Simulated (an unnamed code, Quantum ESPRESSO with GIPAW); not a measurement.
## 19F and 39K NMR of KRb2InF6, calculated

Wanted: NMR shieldings and quadrupolar couplings for each site of KRb2InF6.

Method: DFT, PBEsol, plane-wave PAW (pslibrary 1.0.0 recipes), scalar-relativistic, GIPAW; a patched development version of the program, in Quantum ESPRESSO with GIPAW 8.0dev (patched build).

## 1. The structure

Symmetry: Fm-3m, No. 225, cubic system. Conventional cell: a = 9.091 Å, b = 9.091 Å, c = 9.091 Å, α = 90.00°, β = 90.00°, γ = 90.00°. Nearest to In lie 6 F at 2.08 Å. Rb has 12 F at 3.22 Å nearest. Nearest to K lie 6 F at 2.47 Å. Nearest to F lie 1 In at 2.08 Å and 1 K at 2.47 Å and 4 Rb at 3.22 Å. Farther neighbours and most contacts between anions are not listed.

The cell is an entry of the Crystallography Open Database; it need not be the form that is stable at ambient conditions.

This structure had its atoms relaxed beforehand (DFT, PBEsol, plane-wave PAW (pslibrary 1.0.0 recipes), Quantum ESPRESSO with GIPAW), starting from the database entry, since shieldings follow bond lengths closely.

## 2. Ground state

First the ground state. The response equations take the occupied wavefunctions as exact, so conv_thr is set much tighter than for an energy. No empty states are asked for: the response is solved without them. The mesh has a spacing of 0.30 Å⁻¹ at most. The PAW files were made with ld1.x from the pslibrary 1.0.0 recipes, with GIPAW reconstruction switched on (the recipe of F slightly mended, as the packaged one fails to give a sound file).

Contents of scf.in:

```
&control
  calculation = 'scf'
  prefix = 'x'
  outdir = './tmp/'
  pseudo_dir = './'
/
&system
  ibrav = 0
  nat = 10
  ntyp = 4
  ecutwfc = 55
  ecutrho = 330
  nbnd = 41
/
&electrons
  conv_thr = 1.0d-10
  mixing_beta = 0.7
  electron_maxstep = 100
/
ATOMIC_SPECIES
  In 114.818 In.pbesol-dn-kjpaw_psl.1.0.0-gipaw.UPF
  Rb 85.468 Rb.pbesol-spn-kjpaw_psl.1.0.0-gipaw.UPF
  K 39.098 K.pbesol-spn-kjpaw_psl.1.0.0-gipaw.UPF
  F 18.998 F.pbesol-n-kjpaw_psl.1.0.0-gipaw.UPF
CELL_PARAMETERS angstrom
  0.00000000 4.54551500 4.54551500
  4.54551500 0.00000000 4.54551500
  4.54551500 4.54551500 0.00000000
ATOMIC_POSITIONS crystal
  In -0.00000000 -0.00000000 0.00000000
  Rb 0.75000000 0.75000000 0.75000000
  Rb 0.25000000 0.25000000 0.25000000
  K 0.50000000 0.50000000 0.50000000
  F 0.77143966 0.22856034 0.77143966
  F 0.22856034 0.77143966 0.22856034
  F 0.22856034 0.77143966 0.77143966
  F 0.77143966 0.22856034 0.22856034
  F 0.77143966 0.77143966 0.22856034
  F 0.22856034 0.22856034 0.77143966
K_POINTS automatic
  4 4 4 0 0 0
```

Launch:

```
> mpirun -np 4 pw.x -nk 4 -in scf.in > scf.out
```

The program printed:

```text
using ibrav=0 with symmetry is DISCOURAGED, use correct ibrav instead

     bravais-lattice index     =            0
     lattice parameter (alat)  =      12.1478  a.u.
     unit-cell volume          =    1267.5815 (a.u.)^3
     number of atoms/cell      =           10
     number of atomic types    =            4
     number of electrons       =        82.00
     number of Kohn-Sham states=           41
     kinetic-energy cutoff     =      55.0000  Ry
     charge density cutoff     =     330.0000  Ry
     scf convergence threshold =      1.0E-10
     mixing beta               =       0.7000
     number of iterations used =            8  plain     mixing
     Exchange-correlation= SLA-PW-PSX-PSC
                           (   1   4  10   8   0   0   0)
[...]
In               13.00   114.81800     In( 1.00)
     Rb                9.00    85.46800     Rb( 1.00)
     K                 9.00    39.09800     K ( 1.00)
     F                 7.00    18.99800     F ( 1.00)

     48 Sym. Ops., with inversion, found
[...]
number of k points=     8
[...]
Dense  grid:   128277 G-vectors     FFT dimensions: (  72,  72,  72)

     Smooth grid:    70049 G-vectors     FFT dimensions: (  60,  60,  60)

     Check: negative core charge=   -0.000002

     Initial potential from superposition of free atoms

     starting charge      81.9339, renormalised to      82.0000
     Starting wfcs are   57 randomized atomic wfcs

     Self-consistent Calculation

     iteration #  1     ecut=    55.00 Ry     beta= 0.70
     Davidson diagonalization with overlap
     ethr =  1.00E-02,  avg # of iterations =  1.0

     total energy              =   -1342.05875192 Ry
     estimated scf accuracy    <       1.34868964 Ry

     iteration #  2     ecut=    55.00 Ry     beta= 0.70
     Davidson diagonalization with overlap
     ethr =  1.64E-03,  avg # of iterations =  3.0

     total energy              =   -1342.39982213 Ry
     estimated scf accuracy    <       1.77955910 Ry

     iteration #  3     ecut=    55.00 Ry     beta= 0.70
     Davidson diagonalization with overlap
     ethr =  1.64E-03,  avg # of iterations =  3.0

     total energy              =   -1342.73525702 Ry
     estimated scf accuracy    <       0.00665372 Ry

[...]
total energy              =   -1342.73967773 Ry
[...]
iteration # 11     ecut=    55.00 Ry     beta= 0.70
     Davidson diagonalization with overlap
     ethr =  1.09E-12,  avg # of iterations =  2.1

     total energy              =   -1342.73967773 Ry
     estimated scf accuracy    <          1.1E-10 Ry

     iteration # 12     ecut=    55.00 Ry     beta= 0.70
     Davidson diagonalization with overlap
     ethr =  1.38E-13,  avg # of iterations =  3.0

     End of self-consistent calculation
     [one-electron energies left out]

!    total energy              =   -1342.73967773 Ry
     total all-electron energy =    -26074.517282 Ry
     estimated scf accuracy    <          2.5E-11 Ry

     The total energy is the sum of the following terms:
     one-electron contribution =    -278.31153169 Ry
     hartree contribution      =     189.96606347 Ry
     xc contribution           =    -152.42464933 Ry
     ewald contribution        =    -359.13112355 Ry
     one-center paw contrib.   =    -742.83843664 Ry

     convergence has been achieved in  12 iterations
[...]
JOB DONE.
```

Elapsed: 37 s, on 4 MPI ranks of Arm Neoverse V2, shared host; peak memory 1.1 GiB.

It converged in 12 cycles to an estimated accuracy of 3e-11 Ry, on 8 irreducible k-points.

## 3. Shieldings

A uniform field breaks periodicity, so gipaw.x applies it as a wave of small q and takes the limit. It solves for the first-order states, builds the induced current and gets the field at each nucleus by Biot–Savart; the PAW spheres add what the smooth waves miss near the nuclei. pawproj makes the reconstruction use the PAW data sets' own projectors.

Contents of nmr.in:

```
&inputgipaw
  job = 'nmr'
  prefix = 'x'
  tmp_dir = './tmp/'
  restart_mode = 'from_scratch'
  verbosity = 'low'
  q_gipaw = 0.01
  spline_ps = .true.
  conv_threshold = 1.0d-11
  use_nmr_macroscopic_shape = .false.
  pawproj(1) = .true.
  pawproj(2) = .true.
  pawproj(3) = .true.
  pawproj(4) = .true.
/
```

Launch:

```
> mpirun -np 4 gipaw.x -in nmr.in > nmr.out
```

The program printed:

```text
[banner, memory and clock lines left out]
[a note of our patched build left out]

     Parallelizing q-star over 1 images

     IMPORTANT: XC functional enforced from input :
     Exchange-correlation= PBESOL
                           (   1   4  10   8   0   0   0)
     Any further DFT definition will be discarded
     Please, verify this is what you really want

     Check: negative core charge=   -0.000002
[...]
projs nearly linearly dependent: l=0  n1,n2= 1, 2  s=  0.99580793
[...]
projs nearly linearly dependent: l=0  n1,n2= 1, 2  s=  0.99583929
[...]
alpha_pv=     49.6823 eV

     spline_ps is .false., expect some extrapolation errors

     q-space interpolation up to    66.00 Rydberg

     GIPAW job: nmr
     NMR macroscopic correction: no
[...]
Computing the magnetic susceptibility     isolve=0    ethr=  0.1000E-10
     Starting from scratch
     k-point #    1 of     8      pool #  1    cpu time:       1.9
[...]
End of magnetic susceptibility calculation

     f-sum rule (1st term):
           -73.9405          0.0000         -0.0000
             0.0000        -73.9405          0.0000
             0.0000          0.0000        -73.9405

     f-sum rule (2nd term):
            -2.3632         -0.0000          0.0000
             0.0000         -2.3632          0.0000
             0.0000          0.0000         -2.3632

     f-sum rule (should be   -76.2869):
           -76.3038          0.0000         -0.0000
             0.0000        -76.3038          0.0000
             0.0000          0.0000        -76.3038

[... susceptibilities left out ...]
     Contributions to the NMR chemical shifts: -------------------------------

     Macroscopic shape contribution in ppm:                    0.00
             0.0000          0.0000          0.0000
             0.0000          0.0000          0.0000
             0.0000          0.0000          0.0000

     Core contribution in ppm:

     Atom  1  In  pos: (  0.000000  0.000000  0.000000)  core sigma:        4925.03
     Atom  2  Rb  pos: (  1.060660  1.060660  1.060660)  core sigma:        3326.77
     Atom  3  Rb  pos: (  0.353553  0.353553  0.353553)  core sigma:        3326.77
     Atom  4  K   pos: (  0.707107  0.707107  0.707107)  core sigma:        1192.38
     Atom  5  F   pos: (  0.707107  1.090980  0.707107)  core sigma:         305.83
     Atom  6  F   pos: (  0.707107  0.323233  0.707107)  core sigma:         305.83
     Atom  7  F   pos: (  1.090980  0.707107  0.707107)  core sigma:         305.83
     Atom  8  F   pos: (  0.323233  0.707107  0.707107)  core sigma:         305.83
     Atom  9  F   pos: (  0.707107  0.707107  1.090980)  core sigma:         305.83
     Atom 10  F   pos: (  0.707107  0.707107  0.323233)  core sigma:         305.83

     Bare contribution in ppm:

     Atom  1  In  pos: (  0.000000  0.000000  0.000000)  bare sigma:          81.81
[...]
Atom  2  Rb  pos: (  1.060660  1.060660  1.060660)  bare sigma:         113.11
[...]
Atom  3  Rb  pos: (  0.353553  0.353553  0.353553)  bare sigma:         113.11
[...]
Atom  4  K   pos: (  0.707107  0.707107  0.707107)  bare sigma:         114.00
[...]
Atom  5  F   pos: (  0.707107  1.090980  0.707107)  bare sigma:          91.04
[...]
Atom  6  F   pos: (  0.707107  0.323233  0.707107)  bare sigma:          91.04
[...]
Atom  7  F   pos: (  1.090980  0.707107  0.707107)  bare sigma:          91.04
[...]
Atom  8  F   pos: (  0.323233  0.707107  0.707107)  bare sigma:          91.04
[...]
Atom  9  F   pos: (  0.707107  0.707107  1.090980)  bare sigma:          91.04
[...]
Atom 10  F   pos: (  0.707107  0.707107  0.323233)  bare sigma:          91.04
[...]
Diamagnetic contribution in ppm:

     Atom  1  In  pos: (  0.000000  0.000000  0.000000)  dia sigma:         102.71
[...]
Atom  2  Rb  pos: (  1.060660  1.060660  1.060660)  dia sigma:         -15.97
[...]
Atom  3  Rb  pos: (  0.353553  0.353553  0.353553)  dia sigma:         -15.97
[...]
Atom  4  K   pos: (  0.707107  0.707107  0.707107)  dia sigma:          -3.50
[...]
Atom  5  F   pos: (  0.707107  1.090980  0.707107)  dia sigma:          42.90
[...]
Atom  6  F   pos: (  0.707107  0.323233  0.707107)  dia sigma:          42.90
[...]
Atom  7  F   pos: (  1.090980  0.707107  0.707107)  dia sigma:          42.90
[...]
Atom  8  F   pos: (  0.323233  0.707107  0.707107)  dia sigma:          42.90
[...]
Atom  9  F   pos: (  0.707107  0.707107  1.090980)  dia sigma:          42.90
[...]
Atom 10  F   pos: (  0.707107  0.707107  0.323233)  dia sigma:          42.90
[...]
Paramagnetic contribution in ppm:

     Atom  1  In  pos: (  0.000000  0.000000  0.000000)  para sigma:         761.12
[...]
Atom  2  Rb  pos: (  1.060660  1.060660  1.060660)  para sigma:        -912.36
[...]
Atom  3  Rb  pos: (  0.353553  0.353553  0.353553)  para sigma:        -912.36
[...]
Atom  4  K   pos: (  0.707107  0.707107  0.707107)  para sigma:        -251.79
[...]
Atom  5  F   pos: (  0.707107  1.090980  0.707107)  para sigma:         187.91
[...]
Atom  6  F   pos: (  0.707107  0.323233  0.707107)  para sigma:         187.91
[...]
Atom  7  F   pos: (  1.090980  0.707107  0.707107)  para sigma:         187.91
[...]
Atom  8  F   pos: (  0.323233  0.707107  0.707107)  para sigma:         187.91
[...]
Atom  9  F   pos: (  0.707107  0.707107  1.090980)  para sigma:         187.91
[...]
Atom 10  F   pos: (  0.707107  0.707107  0.323233)  para sigma:         187.91
[...]
Paramagnetic US occ-occ contribution in ppm:

     Atom  1  In  pos: (  0.000000  0.000000  0.000000)  para_oo sigma:         -19.55
[...]
Atom  2  Rb  pos: (  1.060660  1.060660  1.060660)  para_oo sigma:          -1.56
[...]
Atom  3  Rb  pos: (  0.353553  0.353553  0.353553)  para_oo sigma:          -1.56
[...]
Atom  4  K   pos: (  0.707107  0.707107  0.707107)  para_oo sigma:          -3.00
[...]
Atom  5  F   pos: (  0.707107  1.090980  0.707107)  para_oo sigma:           0.06
[...]
Atom  6  F   pos: (  0.707107  0.323233  0.707107)  para_oo sigma:           0.06
[...]
Atom  7  F   pos: (  1.090980  0.707107  0.707107)  para_oo sigma:           0.06
[...]
Atom  8  F   pos: (  0.323233  0.707107  0.707107)  para_oo sigma:           0.06
[...]
Atom  9  F   pos: (  0.707107  0.707107  1.090980)  para_oo sigma:           0.06
[...]
Atom 10  F   pos: (  0.707107  0.707107  0.323233)  para_oo sigma:           0.06
[...]
Paramagnetic US L_R Q_R contribution in ppm:

     Atom  1  In  pos: (  0.000000  0.000000  0.000000)  para_lq sigma:       -2396.17
[...]
Atom  2  Rb  pos: (  1.060660  1.060660  1.060660)  para_lq sigma:         720.39
[...]
Atom  3  Rb  pos: (  0.353553  0.353553  0.353553)  para_lq sigma:         720.39
[...]
Atom  4  K   pos: (  0.707107  0.707107  0.707107)  para_lq sigma:          99.61
[...]
Atom  5  F   pos: (  0.707107  1.090980  0.707107)  para_lq sigma:        -327.13
[...]
Atom  6  F   pos: (  0.707107  0.323233  0.707107)  para_lq sigma:        -327.13
[...]
Atom  7  F   pos: (  1.090980  0.707107  0.707107)  para_lq sigma:        -327.13
[...]
Atom  8  F   pos: (  0.323233  0.707107  0.707107)  para_lq sigma:        -327.13
[...]
Atom  9  F   pos: (  0.707107  0.707107  1.090980)  para_lq sigma:        -327.13
[...]
Atom 10  F   pos: (  0.707107  0.707107  0.323233)  para_lq sigma:        -327.13
[...]
Total NMR chemical shifts in ppm: ---------------------------------------
     (adopting the Simpson convention for anisotropy and asymmetry)-----------

     Atom  1  In  pos: (  0.000000  0.000000  0.000000)  Total sigma:        3454.94
          3454.9435         -0.0000         -0.0000
            -0.0000       3454.9435         -0.0000
            -0.0000         -0.0000       3454.9435

     In      1    anisotropy:     -0.00    eta:    0.0000
[...]
Atom  2  Rb  pos: (  1.060660  1.060660  1.060660)  Total sigma:        3230.38
          3230.3813         -0.0000          0.0000
            -0.0000       3230.3813         -0.0000
             0.0000         -0.0000       3230.3813

     Rb      2    anisotropy:      0.00    eta:    0.0000
[...]
Atom  3  Rb  pos: (  0.353553  0.353553  0.353553)  Total sigma:        3230.38
[... its tensor is left out ...]
     Atom  4  K   pos: (  0.707107  0.707107  0.707107)  Total sigma:        1147.70
          1147.7026          0.0000          0.0000
            -0.0000       1147.7026          0.0000
             0.0000          0.0000       1147.7026

     K       4    anisotropy:      0.00    eta:    0.0000
[...]
Atom  5  F   pos: (  0.707107  1.090980  0.707107)  Total sigma:         300.60
           267.5768         -0.0000          0.0000
             0.0000        366.6507         -0.0000
             0.0000          0.0000        267.5768

     F       5    anisotropy:     99.07    eta:    0.0000
[...]
Atom  6  F   pos: (  0.707107  0.323233  0.707107)  Total sigma:         300.60
[... its tensor is left out ...]
     Atom  7  F   pos: (  1.090980  0.707107  0.707107)  Total sigma:         300.60
[... its tensor is left out ...]
     Atom  8  F   pos: (  0.323233  0.707107  0.707107)  Total sigma:         300.60
[... its tensor is left out ...]
     Atom  9  F   pos: (  0.707107  0.707107  1.090980)  Total sigma:         300.60
[... its tensor is left out ...]
     Atom 10  F   pos: (  0.707107  0.707107  0.323233)  Total sigma:         300.60
[... its tensor is left out ...]
```

The job ended after 6.1 min (4 MPI ranks; peak memory 0.63 GiB; 24 min of CPU time).

The f-sum rule is met to 0.017 of 76.3 (0.02 %). Converged shieldings require that this miss be small, but a small miss does not prove them.

From the symmetric part of each tensor, with principal values σ11 ≤ σ22 ≤ σ33: σ_iso is their mean, the span is σ33 − σ11 and the skew 3(σ_iso − σ22)/span. (gipaw.x prints an anisotropy in another convention.)

```
site  atom no.  atoms in cell  σ_iso (ppm)  span (ppm)  skew
  In         1              1         3455           0     -
  Rb         2              2         3230           0     -
   K         4              1       1147.7         0.0     -
   F         5              6        300.6        99.1  1.00
```

The macroscopic shape term is switched off. For a spherical sample the valence susceptibility of this run would add about 9 ppm to every site, a rough estimate, since the susceptibility converges slowly and lacks part of the PAW terms. Differences within the crystal don't depend on it, but shieldings of different compounds can't be compared to better than a few ppm without it.

In, Rb and K sit on cubic site symmetry, where the tensor must be isotropic. An axis of order three or more runs through F, so two principal values coincide and the skew is ±1. In this run the largest span is that of F (site symmetry 4mm), with principal values 267.6, 267.6 and 366.7 ppm.

The quadrupolar nuclei (39K, 87Rb and 115In) sit on sites where the field gradient vanishes by symmetry, so they have no quadrupolar coupling.

## 4. From shieldings to shifts

A shielding is counted from the bare nucleus and a shift from a reference compound, with the opposite sign. A fitted line does better than one reference, as its slope takes up part of the functional's error.

Reference lines, from the same functional and files: 19F: δ = (90.6 − σ) / 1.258, zero at CFCl3, fitted to 14 measured values, from BaF2, BaLiF3, CdF2, InF3, K3YF6, KF, LiF, MgF2 and NaF and others, with a scatter of 7.1 ppm r.m.s. (CaF2, LaF3 and ScF3 fall off this line, as semilocal functionals put their cations' empty d or f shells too low, and are left out), on σ without the shape term. Kinds of site that fitted badly were split off after the misses were seen, so the scatter is that of the points kept.

Covalently bonded atoms count as neighbours within 1.18 times the sum of their radii. Otherwise a cation's neighbours lie within 1.2 times its shortest bond (1.3 for large cations, each anion's radius taken off where they differ), and an anion's are the cations that count it.

```
site  atom no.  atoms in cell     surroundings     bonds (Å)  δ_iso (ppm)
  In         1              1             InF6         2.078            -
  Rb         2              2            RbF12         3.220            -
   K         4              1              KF6         2.468            -
   F         5              6  bound to InKRb4  2.08 to 3.22       -167.0
```

Simulated spectrum, 19F MAS at 40 kHz, 7.05 T (282.5 MHz), lines broadened by 2 ppm; rigid lattice, with dipolar and J couplings left out: a single narrow line at -167.0 ppm.

## 5. Summary of results

| Quantity | Value |
| --- | --- |
| 19F shift | -167.0 ppm |
| 39K shielding without shape term | 1147.7 ppm |
| 87Rb shielding without shape term | 3230 ppm |
| 115In shielding without shape term | 3455 ppm |

19F has one site (bound to InKRb4), with isotropic shift -167.0 ppm. No sound run at another cutoff or mesh is at hand, so convergence rests on the f-sum rule and on experience with these files. Spin-orbit coupling is missing, which matters for In and for the light atoms bound to such centres. The scalar-relativistic files are used with non-relativistic response operators, which weighs most on the heavy atoms' own shieldings. This build of gipaw.x prints that it is not audited and that its numbers are no references by themselves. It also reports spline_ps as false although the input sets it; why was not traced. The field gradients use PAW files made for PBE.

[Banner, clock, file and message-heading lines were taken out of the pw.x and gipaw.x logs.]

[Logs are printed without paths, hosts, clocks, repeated set-up lines and the standing remarks that a program may print on its own settings, such as how far it seeks lower states.]

[Hosts, paths, dates, database ids (printed as entryN), source tags and the programs' standing remarks are cut or masked in the printed files.]

[Where no reference line passes its bar on scatter, no shift is given, so a measured shift of this compound may stand uncompared.]
